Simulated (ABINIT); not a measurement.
# CaS (Oldhamite): G0W0 in ABINIT against the k mesh, part 2 of 2

How does the gap of CaS (Oldhamite) converge in the k mesh?

ABINIT 10.8.3; LDA and many-body steps on it, plane waves. Known limits of the many-body steps: not at the basis limit; coarse k mesh.

So far. Step 4 (Empty states on the mesh, 6×6×6 mesh, 38 bands): On this mesh the gap is 2.141 eV. Step 5 (Screening, 2×2×2 mesh, 34 bands, screening to 106.1 eV): Local fields lower ε∞ by 15 %. On a Γ-centred mesh this coarse the value itself is usually too large, while a short band sum pulls it down.

The database entry behind the starting cell differs from later determinations by our own check (0.1 to 0.3 % short, probably kX units), so it need not match the best structure at ambient conditions.

## 8. 4×4×4

The self-energy is evaluated for the states that the input lists, and the levels follow from it, in one-shot runs by the linearised quasiparticle equation.

This step: G0W0 on LDA, plane waves, norm-conserving pseudopotentials.

File run.abi:

```
acell 3*1.0 Angstrom
rprim 
  -0.000000000000 2.843000000000 2.843000000000
  2.843000000000 -0.000000000000 2.843000000000
  2.843000000000 2.843000000000 -0.000000000000
ntypat 2
znucl 20 16
natom 2
typat 1 2
xred 
  0.000000000000 0.000000000000 0.000000000000
  0.500000000000 0.500000000000 0.500000000000
pp_dirpath "pseudos"
pseudos "Ca.upf, S.upf"
ecut 30
ngkpt 4 4 4
nshiftk 1
shiftk 0 0 0
kptopt 1
chksymbreak 0
istwfk *1
occopt 1
irdwfk 1
optdriver 4
nband 34
gwcalctyp 0
ecutsigx 30
symsigma 1
nkptgw 2
kptgw 
  0.0000000000 0.0000000000 0.0000000000
  0.5000000000 0.5000000000 0.0000000000
bdgw 
  6 12
  7 10
ecuteps 3.9
irdscr 1
ppmodel 1
indata_prefix "in"
outdata_prefix "out"
tmpdata_prefix "tmp"
```

Launch:

```sh
$ OMP_NUM_THREADS=1 mpirun -n 4 abinit run.abi > log
```

Numbers of over 12 decimals in the logs are rounded to 6 here.

Log:

```text
.Version 10.8.3 of ABINIT. v10.8.2 released Aug 2026.

 Symmetries : space group Fm -3 m (#225); Bravais cF (face-center cubic)
[... echo of the input left out ...]
== DATASET  1 ==================================================================
-   mpi_nproc: 4, omp_nthreads: 1 (-1 if OMP is not activated)

--- !DatasetInfo
iteration_state: {dtset: 1, }
dimensions: {natom: 2, nkpt: 8, mband: 34, nsppol: 1, nspinor: 1, nspden: 1, mpw: 2468, }
cutoff_energies: {ecut:  30.0, pawecutdg:  -1.0, }
electrons: {nelect:   1.60000000E+01, charge:   0.00000000E+00, occopt:   1.00000000E+00, tsmear:   1.00000000E-02, }

 SIGMA: Calculation of the GW corrections

 Based on a program developped by R.W. Godby, V. Olevano, G. Onida, and L. Reining.
 Incorporated in ABINIT by V. Olevano, G.-M. Rignanese, and M. Torrent.
.Using double precision arithmetic ; gwpc =  8

[... cell and pseudopotentials left out ...]
--------------------------------------------------------------------------------

 ==== K-mesh for the wavefunctions ====
 Number of points in the irreducible wedge :     8
[... list of points left out ...]
 Together with 48 symmetry operations and time-reversal symmetry
 yields    64 points in the full Brillouin Zone.

 ==== Q-mesh for screening function ====
 Number of points in the irreducible wedge :     8
[... list of points left out ...]
 Together with 48 symmetry operations and time-reversal symmetry
 yields    64 points in the full Brillouin Zone.

 vcoul_init : cutoff-mode = AUXILIARY_FUNCTION
 q-points for optical limit:   1
     1)      0.000010    0.000020    0.000030
 setmesh: FFT mesh size selected  =    40x   40x   40
          total number of points  =        64000

 Number of electrons calculated from density =   16.0000; Expected =   16.0000
[...]
number of omega for Sigma on real axis              0
 max omega for Sigma on real axis  [eV]           0.00
 zcut for avoiding poles [eV]                     0.10

 EPSILON^-1 parameters (SCR file):
 dimension of the eps^-1 matrix on file            113
 dimension of the eps^-1 matrix used               113
 number of plane-waves for wavefunctions          2421
 number of bands                                    34
 number of q-points in IBZ                           8
 number of frequencies                               2
 number of real frequencies                          1
 number of imag frequencies                          1

 matrix elements of self-energy operator (all in [eV])

 Perturbative Calculation

--- !SelfEnergy_ee
iteration_state: {dtset: 1, }
kpoint     : [   0.000,    0.000,    0.000, ]
spin       : 1
KS_gap     :    3.902
QP_gap     :    5.438
Delta_QP_KS:    1.535
data: !SigmaeeData |
     Band     E0 <VxcDFT>   SigX SigC(E0)      Z dSigC/dE  Sig(E)    E-E0       E
        6   4.004 -13.024 -16.098   2.395   0.787  -0.271 -13.558  -0.534   3.469
        7   4.004 -13.024 -16.098   2.395   0.787  -0.271 -13.558  -0.534   3.469
        8   4.004 -13.024 -16.098   2.395   0.787  -0.271 -13.558  -0.534   3.469
[...]
--- !SelfEnergy_ee
iteration_state: {dtset: 1, }
kpoint     : [   0.500,    0.500,    0.000, ]
spin       : 1
KS_gap     :    2.965
QP_gap     :    5.053
Delta_QP_KS:    2.088
data: !SigmaeeData |
     Band     E0 <VxcDFT>   SigX SigC(E0)      Z dSigC/dE  Sig(E)    E-E0       E
[...]
9   6.144 -10.499  -5.428  -3.297   0.820  -0.219  -9.044   1.455   7.599
       10   9.468 -15.088  -8.111  -3.810   0.806  -0.240 -12.534   2.554  12.022

== END DATASET(S) ==============================================================
================================================================================

 -outvars: echo values of variables after computation  --------
           etotal      0.0000000000E+00
            nband          34
             nkpt           8
          spgroup         225
 [... the other variables as echoed above ...]

 Calculation completed.
```

Elapsed: 5.6 s, on 4 MPI ranks of Arm Neoverse N1, shared host; peak memory 0.29 GiB; 20 s of CPU time.

Numbers from this step:

- G0W0 gap on the points computed: 4.130 eV
- starting gap on the mesh: 2.141 eV
- k of the valence top: 0, 0, 0
- k of the conduction bottom: 0.5, 0.5, 0
- Z at the valence top: 0.787
- Z at the conduction bottom: 0.82
- least direct G0W0 gap on the computed points: 5.053 eV

The gap on the mesh goes from 2.14 eV to 4.13 eV, a correction of +1.99 eV.

## 9. Screening, 6×6×6 mesh, 34 bands, screening to 106.1 eV

This step: RPA screening on LDA, plane waves, norm-conserving pseudopotentials.

Changes to run.abi since step 8:

```diff
@@ -15,3 +15,3 @@
 ecut 30
-ngkpt 4 4 4
+ngkpt 6 6 6
 nshiftk 1
@@ -23,17 +23,8 @@
 irdwfk 1
-optdriver 4
+optdriver 3
 nband 34
-gwcalctyp 0
-ecutsigx 30
-symsigma 1
-nkptgw 2
-kptgw 
-  0.0000000000 0.0000000000 0.0000000000
-  0.5000000000 0.5000000000 0.0000000000
-bdgw 
-  6 12
-  7 10
 ecuteps 3.9
-irdscr 1
-ppmodel 1
+inclvkb 2
+awtr 1
+symchi 1
 indata_prefix "in"
```

Log:

```text
.Version 10.8.3 of ABINIT. v10.8.2 released Aug 2026.

 Symmetries : space group Fm -3 m (#225); Bravais cF (face-center cubic)
[... echo of the input left out ...]
== DATASET  1 ==================================================================
-   mpi_nproc: 4, omp_nthreads: 1 (-1 if OMP is not activated)

--- !DatasetInfo
iteration_state: {dtset: 1, }
dimensions: {natom: 2, nkpt: 16, mband: 34, nsppol: 1, nspinor: 1, nspden: 1, mpw: 2457, }
cutoff_energies: {ecut:  30.0, pawecutdg:  -1.0, }
[...]
--------------------------------------------------------------------------------
[... chi0 elements left out ...]
 For q-point:  0.000010 0.000020 0.000030
  dielectric constant =   5.0027
  dielectric constant without local fields =   5.8713

  Average fulfillment of the sum rule on Im[epsilon] for q-point    1 :     46.54  [%]
[... wings left out ...]
  q-point number  2        q = ( 0.166667, 0.000000, 0.000000) [r.l.u.]
--------------------------------------------------------------------------------
[... chi0 elements left out ...]
  Average fulfillment of the sum rule on Im[epsilon] for q-point    2 :     71.91  [%]

 [... 14 further q-points ...]
```

It took 60 s on 4 MPI ranks; peak memory 0.6 GiB; 3.8 min of CPU time.

Numbers from this step:

```
ε∞ with local fields, on this mesh, along the program's q direction : 5.003
the same without local fields                                       : 5.871
plasma frequency                                                    : 21.91 eV
plane waves in the screening matrix                                 : 113
```

## 10. 6×6×6

This step: G0W0 on LDA, plane waves, norm-conserving pseudopotentials.

Changes to run.abi since step 9:

```diff
@@ -23,8 +23,17 @@
 irdwfk 1
-optdriver 3
+optdriver 4
 nband 34
+gwcalctyp 0
+ecutsigx 30
+symsigma 1
+nkptgw 2
+kptgw 
+  0.0000000000 0.0000000000 0.0000000000
+  0.5000000000 0.5000000000 0.0000000000
+bdgw 
+  6 12
+  7 10
 ecuteps 3.9
-inclvkb 2
-awtr 1
-symchi 1
+irdscr 1
+ppmodel 1
 indata_prefix "in"
```

Log:

```text
.Version 10.8.3 of ABINIT. v10.8.2 released Aug 2026.

 Symmetries : space group Fm -3 m (#225); Bravais cF (face-center cubic)
[... echo of the input left out ...]
== DATASET  1 ==================================================================
-   mpi_nproc: 4, omp_nthreads: 1 (-1 if OMP is not activated)

--- !DatasetInfo
iteration_state: {dtset: 1, }
dimensions: {natom: 2, nkpt: 16, mband: 34, nsppol: 1, nspinor: 1, nspden: 1, mpw: 2457, }
cutoff_energies: {ecut:  30.0, pawecutdg:  -1.0, }
[...]
Band     E0 <VxcDFT>   SigX SigC(E0)      Z dSigC/dE  Sig(E)    E-E0       E
[...]
9   6.144 -10.503  -5.514  -3.242   0.821  -0.218  -9.068   1.435   7.580
       10   9.468 -15.088  -8.129  -3.809   0.806  -0.241 -12.550   2.538  12.006

== END DATASET(S) ==============================================================
================================================================================

 -outvars: echo values of variables after computation  --------
           etotal      0.0000000000E+00
            nband          34
             nkpt          16
          spgroup         225
 [... the other variables as echoed above ...]

 Calculation completed.
```

It took 8.1 s on 4 MPI ranks; peak memory 0.57 GiB.

Numbers from this step:

```
G0W0 gap on the points computed              : 4.147 eV
starting gap on the mesh                     : 2.141 eV
k of the valence top                         : 0, 0, 0
k of the conduction bottom                   : 0.5, 0.5, 0
least direct G0W0 gap on the computed points : 5.071 eV
```

Against the run before, the gap moves by +0.017 eV.

## 11. The runs together

Times are wall times on 4 MPI ranks of Arm Neoverse N1, shared host. The host was busy with other work, so they are no guide to cost. A run's time includes the screening step that it read.

| run | mesh | bands | screening cutoff (eV) | DFT gap (eV) | gap on the mesh (eV) | direct (eV) | ε∞ used | time |
| --- | --- | --- | --- | --- | --- | --- | --- | --- |
| 2×2×2 | 2×2×2 | 34 | 106.1 | 2.141 | 3.922 | 4.822 | 9.76 | 7.9 s |
| 4×4×4 | 4×4×4 | 34 | 106.1 | 2.141 | 4.130 | 5.053 | 5.43 | 17 s |
| 6×6×6 | 6×6×6 | 34 | 106.1 | 2.141 | 4.147 | 5.071 | 5.00 | 68 s |

## 12. What came out

```yaml
2x2x2: 3.922 eV
4x4x4: 4.130 eV
6x6x6: 4.147 eV
known_limits: not at the basis limit; coarse k mesh
```

**Reading.** The setting moved: k mesh. From 2×2×2 to 6×6×6 the gap moves by +0.23 eV, for 8.6 times the time. The last step still moves it by +0.017 eV. Bands and screening cutoff are coupled, so a series along one setting does not show full convergence. Bands and cutoff are finite, so the gap is not at the basis limit. The miss can reach some tenths of an eV and take either sign; the mesh is an error of its own. In the G0W0 runs levels were corrected at 2 k points alone, so a gap called «on the mesh» is the least over those, and an edge elsewhere would be missed. The 2×2×2 mesh is coarse for this cell, which bears on the long-range parts of exchange and screening.

[Paths, hosts, dates, memory and timing lines, banners, echoed tables and standing remarks are left out of the program output.]

[Logs are printed without paths, hosts, clocks, repeated set-up lines and the standing remarks that a program may print on its own settings, such as how far it seeks lower states.]

[Runs of the session that timed out or met a known fault of the program may be left out.]

[Hosts, paths, dates, database ids (printed as entryN), source tags and the programs' standing remarks are cut or masked in the printed files.]

[G0W0 gaps are taken among the corrected bands and points alone; a level outside them can change the order at an edge.]

[Where the unnamed code stands beside ABINIT at settings called matched, ABINIT's density can come from a denser mesh and the files from another edition; pairs whose starting gaps differed by over 0.03 eV were left out, so agreement reads better than it is.]
